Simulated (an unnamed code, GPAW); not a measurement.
# Optical response of a layer of SiS2 (model structure)

A sheet has no bulk dielectric constant, so the results for SiS2 (model structure) are given per area. The cell was made here by substitution or stacking, whether or not such a phase is known. The cell is first relaxed with the unnamed code.

Method: DFT, revPBE, plane-wave PAW (GPAW data sets), scalar-relativistic, RPA, optical limit, in GPAW 26.7.0.

### Step 1. Set-up

The cell holds 3 atoms: 2 S and 1 Si. Its edges and angles: a = 3.410 Å, b = 3.410 Å, c = 29.222 Å, α = 90.0°, β = 90.0°, γ = 120.0°. All Sn replaced by Si in a single layer of SnS2. Vacuum lies along c. The height across the vacuum is the one that the program set for its solve, not the one typed.

### Step 2. Relaxation

The structure was built or cut out here, so it is relaxed before any spectrum is computed.

This step: DFT, revPBE, plane-wave PAW, default files, scalar-relativistic, relaxation (unnamed code).

Input file input.yaml:

```yaml
crystal:
  lattice:
    - [3.410427563, 0.0, 0.0]
    - [-1.7052137815, 2.9535169074, 0.0]
    - [0.0, 0.0, 18.92206428]
  atoms:
    - { symbol: S, position: [0.6666666667, 0.3333333333, 0.57163787] }
    - { symbol: S, position: [0.3333333333, 0.6666666667, 0.42836213] }
    - { symbol: Si, position: [0.0, 0.0, 0.5] }
  periodic: [true, true, false]
kpoints:
  mp_grid: { grid: [8, 8, 1] }
scf:
  occupations: { method: fermi_dirac, width: 0.05 }
hamiltonian:
  xc: revpbe
output:
  forces: true
  stress: true
relax:
  f_tol: 0.02
  max_steps: 50
  cell: {}
```

Run with:

```console
$ dft run input.yaml --threads 1 --pin off --max-ram 4096MiB --backend cpu --events-out ev --progress --plain --runs-dir out
```

Numbers of over 12 decimals in the logs are rounded to 6 here.

What it wrote:

```text
Warning: crystal.periodic: the lattice vector that does not repeat stood 0.000° off the slab's normal, 18.922 Å along it as the deck builds it. The run solves the slab on a vector along the normal, 29.222 Å long, with every atom where it was (on the deck's vector they left 16.21 Å outside them, and the widest stretch free of ions among them is 1.36 Å). A fractional position that the run reports is one of the run's ce [...]
crystal.periodic: the lattice vector that does not repeat stood 0.000° off the slab's normal, 18.922 Å along it as the deck builds it. The run solves the slab on a vector along the normal, 29.222 Å long, with every atom where it was (on the deck's vector they left 16.21 Å outside them, and the widest stretch free of ions among them is 1.36 Å). A fractional position that the run reports is one of the run's cell, which [...]
Engine: dft, aarch64-unknown-linux-gnu
Pseudopotentials: kind: paw
Pseudopotential: S, paw, valence charge 6, recommended cutoff 420 eV (normal), S.paw
Pseudopotential: Si, paw, valence charge 4, recommended cutoff 420 eV (normal), Si.paw
Functional definition: revPBE
  parameter kappa = 1.245
  parameter beta = 0.066725
  exchange = pbe_x(kappa = kappa, mu = beta*pi^2/3)
  correlation = pbe_c(beta = beta)
Crystal: 3 atoms, lattice volume = 294.348 Å³
Basis set: ecut = 420 eV, 5749 PW (Γ), exchange–correlation on 48×48×400 points (8 copies of the dense FFT grid, shifted against one another)
Bands: 12, of which v1, the nominal top of the filled ones, is band 8 counted from 1 (7 counted from 0)
Symmetry: 12 space group operations
Space group: P-3m1 (ITA 164), of the structure as read, at distance tolerance 6.7e-5 Å
k-points: 10 of 64
Non-local potential: S, projectors of the file, l = 0: 2, l = 1: 2, l = 2: 2
Non-local potential: Si, projectors of the file, l = 0: 2, l = 1: 2, l = 2: 2
PAW form: soft (Blöchl's): semilocal exchange-correlation on the pseudo side does not see the compensation charge
PAW frozen core: S, regenerated for the run's functional, and the local potential with it (the file was generated under x = pbe(κ = 0.804, μ = 0.219515), c = pbe(β = 0.066725))
PAW frozen core: Si, regenerated for the run's functional, and the local potential with it (the file was generated under x = pbe(κ = 0.804, μ = 0.219515), c = pbe(β = 0.066725))
PAW one-centre angular grid: S, 110 points (default); XC on 64 Gauss nodes
PAW one-centre angular grid: Si, 110 points (default); XC on 64 Gauss nodes
Initial density: superposition of atomic densities (neutral atoms: chi_scale 0, normalization atom), corrected by the library's trained network
Initial wavefunctions: pseudopotential atomic-orbital guess
Functional: x = revpbe(κ = 1.245, μ = 0.219515), c = pbe(β = 0.066725)
SCF iter   1: F=—  HF=-2448.704687 eV  |F-HF|=—  |Δ(HF+E_count)|=         —  Δρ=1.32e-3  dr2=5.05e-3  ethr=1.77e-3  ⟨swp⟩=13.7  Hψ=1455  notcnv=0
preconditioner: auto → none  [insulator: Δε(μ)=1.392 eV  Ē_g=10.344 eV  σ=0.050 eV  W_gap=1.00  n_scr=14 (ndim 8)  ℏωp=8.7 eV  f_vac=0.764  D(μ)=0.00/eV (n_scr^D=0)  ε∞_Penn≈1.7]
SCF iter   2: F=—  HF=-2448.704373 eV  |F-HF|=—  |Δ(HF+E_count)|=   3.15e-4  Δρ=6.70e-4  dr2=1.58e-3  ethr=3.16e-5  ⟨swp⟩=3.8  Hψ=407  notcnv=0
SCF iter   3: F=—  HF=-2448.704975 eV  |F-HF|=—  |Δ(HF+E_count)|=   6.02e-4  Δρ=3.56e-4  dr2=6.93e-4  ethr=9.88e-6  ⟨swp⟩=2.3  Hψ=210  notcnv=0
SCF iter   4: F=—  HF=-2448.705291 eV  |F-HF|=—  |Δ(HF+E_count)|=   3.17e-4  Δρ=9.18e-5  dr2=1.57e-5  ethr=4.33e-6  ⟨swp⟩=3.2  Hψ=246  notcnv=0
SCF iter   5: F=—  HF=-2448.705238 eV  |F-HF|=—  |Δ(HF+E_count)|=   5.37e-5  Δρ=1.72e-5  dr2=7.40e-7  ethr=9.79e-8  ⟨swp⟩=3.3  Hψ=262  notcnv=0
SCF iter   6: F=-2448.705239 eV  HF=-2448.705239 eV  |F-HF|=2.95e-8  |Δ(HF+E_count)|=   1.54e-6  Δρ=2.97e-6  dr2=1.39e-8  ethr=6.25e-10  ⟨swp⟩=7.2  Hψ=624  notcnv=0
SCF 1 converged in 6 iterations: F = -2448.705239 eV  dr2 = 1.39e-8
  greatest PAW one-centre occupation: 0.871 electrons in one spin orbital (limit 2), on the S atom at site 1 (counted from 0), in its partial waves of l = 0
relax step   1: F+E_penalty+E_count = -2448.70523927 eV  Δ(F+E_penalty+E_count) = +0.000e0 eV  max|allowed force component| = 6.762e-1 eV/Å  Δτ_max = 0.0000 Å  P = -3.891 N/m  Ω = 294.348 Å³  fix = [c, alpha, beta]  reactions: c -0.000 N/m  (6 SCF iters, dr2 threshold 1.00e-7 eV, accepted)
Crystal: 3 atoms, lattice volume = 286.183 Å³
Basis set: ecut = 420 eV, 5617 PW (Γ), exchange–correlation on 48×48×400 points (8 copies of the dense FFT grid, shifted against one another)
Initial density: handed on by an earlier stage of this run
Initial wavefunctions: those handed on with the density
iter 1 solved again at ethr=5.07e-5 eV; its pass at ethr=3.10e-3 eV (dr2=8.11e-3 eV) is discarded
SCF iter   1: F=—  HF=-2448.782853 eV  |F-HF|=—  |Δ(HF+E_count)|=         —  Δρ=1.35e-3  dr2=8.84e-3  ethr=5.07e-5  ⟨swp⟩=2.3  Hψ=1311  notcnv=0
preconditioner: auto → none  [insulator: Δε(μ)=1.488 eV  Ē_g=10.633 eV  σ=0.050 eV  W_gap=1.00  n_scr=14 (ndim 8)  ℏωp=8.8 eV  f_vac=0.765  D(μ)=0.00/eV (n_scr^D=0)  ε∞_Penn≈1.7]
SCF iter   2: F=—  HF=-2448.781683 eV  |F-HF|=—  |Δ(HF+E_count)|=   1.17e-3  Δρ=7.08e-4  dr2=3.79e-3  ethr=5.07e-5  ⟨swp⟩=2.5  Hψ=220  notcnv=0
SCF iter   3: F=—  HF=-2448.780863 eV  |F-HF|=—  |Δ(HF+E_count)|=   8.20e-4  Δρ=3.95e-4  dr2=3.76e-4  ethr=2.37e-5  ⟨swp⟩=3.3  Hψ=230  notcnv=0
SCF iter   4: F=—  HF=-2448.780847 eV  |F-HF|=—  |Δ(HF+E_count)|=   1.56e-5  Δρ=1.09e-4  dr2=2.19e-5  ethr=2.35e-6  ⟨swp⟩=2.4  Hψ=213  notcnv=0
SCF iter   5: F=—  HF=-2448.780728 eV  |F-HF|=—  |Δ(HF+E_count)|=   1.19e-4  Δρ=2.09e-5  dr2=7.12e-7  ethr=1.37e-7  ⟨swp⟩=2.3  Hψ=208  notcnv=0
SCF iter   6: F=-2448.780729 eV  HF=-2448.780729 eV  |F-HF|=1.76e-8  |Δ(HF+E_count)|=   7.35e-7  Δρ=4.82e-6  dr2=7.12e-8  ethr=1.87e-9  ⟨swp⟩=7.4  Hψ=614  notcnv=0
SCF 2 converged in 6 iterations: F = -2448.780729 eV  dr2 = 7.12e-8
relax step   2: F+E_penalty+E_count = -2448.78072892 eV  Δ(F+E_penalty+E_count) = -7.549e-2 eV  max|allowed force component| = 1.278e-1 eV/Å  Δτ_max = 0.0311 Å  P = -1.750 N/m  Ω = 286.183 Å³  energy of the carried Pulay correction = +1.063e-4 eV  fix = [c, alpha, beta]  reactions: c -0.000 N/m  (6 SCF iters, dr2 threshold 3.00e-7 eV, accepted)
Crystal: 3 atoms, lattice volume = 276.024 Å³
Basis set: ecut = 420 eV, 5497 PW (Γ), exchange–correlation on 48×48×400 points (8 copies of the dense FFT grid, shifted against one another)
iter 1 solved again at ethr=3.79e-5 eV; its pass at ethr=3.10e-3 eV (dr2=6.06e-3 eV) is discarded
SCF iter   1: F=—  HF=-2448.793771 eV  |F-HF|=—  |Δ(HF+E_count)|=         —  Δρ=1.02e-3  dr2=6.47e-3  ethr=3.79e-5  ⟨swp⟩=3.9  Hψ=1403  notcnv=0
preconditioner: auto → none  [insulator: Δε(μ)=1.439 eV  Ē_g=10.818 eV  σ=0.050 eV  W_gap=1.00  n_scr=14 (ndim 8)  ℏωp=8.9 eV  f_vac=0.764  D(μ)=0.00/eV (n_scr^D=0)  ε∞_Penn≈1.7]
SCF iter   2: F=—  HF=-2448.792542 eV  |F-HF|=—  |Δ(HF+E_count)|=   1.23e-3  Δρ=5.99e-4  dr2=2.71e-3  ethr=3.79e-5  ⟨swp⟩=2.4  Hψ=221  notcnv=0
SCF iter   3: F=—  HF=-2448.791976 eV  |F-HF|=—  |Δ(HF+E_count)|=   5.66e-4  Δρ=2.74e-4  dr2=2.68e-4  ethr=1.69e-5  ⟨swp⟩=3.1  Hψ=221  notcnv=0
SCF iter   4: F=—  HF=-2448.791840 eV  |F-HF|=—  |Δ(HF+E_count)|=   1.36e-4  Δρ=9.17e-5  dr2=1.62e-5  ethr=1.68e-6  ⟨swp⟩=3.1  Hψ=247  notcnv=0
SCF iter   5: F=—  HF=-2448.791844 eV  |F-HF|=—  |Δ(HF+E_count)|=   4.22e-6  Δρ=2.33e-5  dr2=9.81e-7  ethr=1.01e-7  ⟨swp⟩=2.7  Hψ=228  notcnv=0
SCF iter   6: F=-2448.791845 eV  HF=-2448.791845 eV  |F-HF|=2.30e-8  |Δ(HF+E_count)|=   8.22e-7  Δρ=3.29e-6  dr2=1.54e-8  ethr=1.87e-9  ⟨swp⟩=7.2  Hψ=627  notcnv=0
SCF 3 converged in 6 iterations: F = -2448.791845 eV  dr2 = 1.54e-8
relax step   3: F+E_penalty+E_count = -2448.79184520 eV  Δ(F+E_penalty+E_count) = -1.112e-2 eV  max|allowed force component| = 6.901e-2 eV/Å  Δτ_max = 0.0089 Å  P = +0.655 N/m  Ω = 276.024 Å³  energy of the carried Pulay correction = +2.429e-4 eV  fix = [c, alpha, beta]  reactions: c +0.000 N/m  (6 SCF iters, dr2 threshold 3.00e-7 eV, accepted)
[...]
relax step   4: F+E_penalty+E_count = -2448.79441074 eV  Δ(F+E_penalty+E_count) = -2.566e-3 eV  max|allowed force component| = 2.155e-2 eV/Å  Δτ_max = 0.0100 Å  P = -0.017 N/m  Ω = 279.202 Å³  energy of the carried Pulay correction = +1.997e-4 eV  fix = [c, alpha, beta]  reactions: c -0.000 N/m  (5 SCF iters, dr2 threshold 3.00e-7 eV, accepted)
[...]
relax step   5: F+E_penalty+E_count = -2448.79445147 eV  Δ(F+E_penalty+E_count) = -4.074e-5 eV  max|allowed force component| = 2.488e-4 eV/Å  Δτ_max = 0.0017 Å  P = -0.001 N/m  Ω = 279.024 Å³  energy of the carried Pulay correction = +2.021e-4 eV  fix = [c, alpha, beta]  reactions: c -0.000 N/m  (4 SCF iters, dr2 threshold 2.90e-8 eV, accepted)
Initial wavefunctions: pseudopotential atomic-orbital guess (no wavefunctions were taken with the density)
iter 1 solved again at ethr=2.09e-6 eV; its pass at ethr=3.10e-3 eV (dr2=3.35e-4 eV) is discarded
SCF iter   1: F=—  HF=-2448.794385 eV  |F-HF|=—  |Δ(HF+E_count)|=         —  Δρ=1.11e-5  dr2=5.16e-8  ethr=2.09e-6  ⟨swp⟩=4.3  Hψ=1995  notcnv=0
eigensolver tolerance schedule: the retry pair's looser diagonalisation over-reported the residual by 6488.21 of it (diagonalisation noise at an unbounded share of the residual, at the tolerance the schedule requests for it); recorded, not acted on — ethr = c·dr2/N_el stays at c = 1.0e-1
preconditioner: auto → none  [insulator: Δε(μ)=1.468 eV  Ē_g=10.773 eV  σ=0.050 eV  W_gap=1.00  n_scr=14 (ndim 8)  ℏωp=8.9 eV  f_vac=0.765  D(μ)=0.00/eV (n_scr^D=0)  ε∞_Penn≈1.7]
SCF iter   2: F=—  HF=-2448.794281 eV  |F-HF|=—  |Δ(HF+E_count)|=   1.05e-4  Δρ=5.62e-6  dr2=2.18e-8  ethr=3.23e-10  ⟨swp⟩=5.2  Hψ=412  notcnv=0
SCF iter   3: F=—  HF=-2448.794281 eV  |F-HF|=—  |Δ(HF+E_count)|=   5.97e-8  Δρ=2.68e-6  dr2=1.01e-8  ethr=1.36e-10  ⟨swp⟩=2.6  Hψ=213  notcnv=0
SCF iter   4: F=—  HF=-2448.794281 eV  |F-HF|=—  |Δ(HF+E_count)|=   1.30e-8  Δρ=7.19e-7  dr2=5.80e-10  ethr=6.29e-11  ⟨swp⟩=3.2  Hψ=225  notcnv=0
SCF iter   5: F=—  HF=-2448.794281 eV  |F-HF|=—  |Δ(HF+E_count)|=   1.13e-9  Δρ=1.23e-7  dr2=3.57e-11  ethr=3.63e-12  ⟨swp⟩=3.1  Hψ=263  notcnv=0
SCF iter   6: F=-2448.794281 eV  HF=-2448.794281 eV  |F-HF|=4.55e-12  |Δ(HF+E_count)|=  2.36e-11  Δρ=3.36e-8  dr2=1.14e-12  ethr=1.00e-12  ⟨swp⟩=8.9  Hψ=766  notcnv=0
SCF 6 converged in 6 iterations: F = -2448.794281 eV  dr2 = 1.14e-12
relax step   6: F+E_penalty+E_count = -2448.79428094 eV  Δ(F+E_penalty+E_count) = +1.705e-4 eV  max|allowed force component| = 1.862e-4 eV/Å  Δτ_max = 0.0000 Å  P = -0.002 N/m  Ω = 279.024 Å³  fix = [c, alpha, beta]  reactions: c -0.000 N/m  stress off target by 2.37e-3 N/m on what of the cell is left free  SCF on the basis re-selected at this cell (its energy is not comparable with the rows above)  (6 SCF iters)
basis re-selected at this cell: Δ(F+E_penalty+E_count) = +1.705e-4 eV, ΔP = -0.002 N/m vs the last step (what re-selecting the basis moved, of the pressure what is left beyond the Pulay correction that the steps carried, after the strain that the cell walked since its last selection, with what the two solves' SCF thresholds leave and, on support functions, any second-order correction that the steps lacked; it is no m [...]
SCF converged after 6 iterations
Free energy (F): -2448.794281 eV
Harris-Foulkes:  -2448.794281 eV  (|F-HF|=4.55e-12)
Internal energy: -2448.794281 eV  (E = F + TS)
E sigma→0 (E₀):  -2448.794281 eV
Entropy (-TS):   -0.000000 eV (-0.000 meV/atom)
Fermi energy:    -5.692550 eV
--- Per-component energies (eV) ---
  E_band       = -189.432653
  E_kinetic    = 257.534260
  E_local      = -14373.425177  (includes V_loc(G=0)·N_el)
  E_nonlocal   = 79.164001
  E_hartree    = 7040.915678
  E_xc         = -250.814749
  E_vxc        = -222.995503  (∫ρ·V_xc dr)
  E_paw        = -1719.844608  (= ΣΔE_a)
  E_vpaw       = -11.541586  (= ΣTr[D̂ρ^β])
  E_aug_tail   = 0.000008  (compensation charges beyond the density's cutoff)
  E_ewald      = 6517.750301
  E_core_change = -0.073994  (= ΣΔE_core)
  E_smearing   = -0.000000  (= −TS)
  E_closure    = 0.000000  (closes the sum)
  Σ components = -2448.794281   (vs F -2448.794281, Δ=0.00e0)
--- Forces (eV/Å), atoms counted from 1 ---
  atom   1  S      0.00000000     0.00000000    -0.00018617
  atom   2  S      0.00000000     0.00000000     0.00018617
  atom   3  Si    -0.00000000     0.00000000     0.00000000
  max |Σ_I F_I| component: 4.93e-32 eV/Å
--- 2D stress c σ (N/m, compression-positive) ---
       -0.002367      -0.000000      -0.000000
        0.000000      -0.002367      -0.000000
       -0.000000      -0.000000      -0.000000
  P = ½ c Tr σ = -0.0024 N/m
--- Relaxed structure (5 steps of the walk, 5 accepted, 1 SCFs on fresh bases) ---
  F+E_penalty+E_count = -2448.79428094 eV   max|allowed force component| = 1.862e-4 eV/Å   (the final SCF, on the basis selected at the relaxed cell)
  cell:  # Å, volume = 279.0237 Å³
    - [3.320467, 0, 0]
    - [-1.660234, 2.875609, 0]
    - [0, 0, 29.222146]
  atoms:
    - { symbol: S, position: [0.666667, 0.333333, 0.369106] }
    - { symbol: S, position: [0.333333, 0.666667, 0.278418] }
    - { symbol: Si, position: [0, 0, 0.323762] }
```

Elapsed: 12 s, on 1 thread of Arm Neoverse V2, shared host; peak memory 0.42 GiB.

With the open boundary the program solves in a cell lengthened to 29.2 Å along the normal; volumes below are of that cell.

Relaxation path:

```tsv
step	energy less that of the first step (eV)	largest force component (eV/Å)	volume (Å³)
1	0.0000	0.6762	294.35
2	-0.0755	0.1278	286.18
3	-0.0866	0.0690	276.02
4	-0.0892	0.0216	279.20
5	-0.0892	0.0002	279.02
6*	-0.0890	0.0002	279.02
```

Relaxation steps marked * repeat the geometry before them on a plane-wave basis chosen anew for their cell, so energy and pressure can jump there.

Forces are held to the 12 operations that the run works with; a distortion that breaks them can't arise in this run.

```tsv
cell as run	before	after	change
a (Å)	3.410	3.320	-2.6 %
b (Å)	3.410	3.320	-2.6 %
```

The atoms that moved most (Å, along periodic axes as changes of fractional coordinates times the final cell, across vacuum about the mean position):

```tsv
atom	dx	dy	dz	length
S1	0.000	0.000	-0.030	0.030
S2	0.000	0.000	0.030	0.030
```

The relaxed structure:

```xyz
3
Lattice="3.3205 0.0000 0.0000 -1.6602 2.8756 0.0000 0.0000 0.0000 29.2221" Properties=species:S:1:pos:R:3
S     1.6602    0.9585   10.7861
S     0.0000    1.9171    8.1360
Si    0.0000    0.0000    9.4610
```

The relaxation ends with a largest force component of 1.9e-4 eV/Å.

(Continued in part 2 of 2.)

[Machine, clock and banner lines and Python warnings are left out of the logs.]

[Logs are printed without paths, hosts, clocks, repeated set-up lines and the standing remarks that a program may print on its own settings, such as how far it seeks lower states.]

[Hosts, paths, dates, database ids (printed as entryN), source tags and the programs' standing remarks are cut or masked in the printed files.]
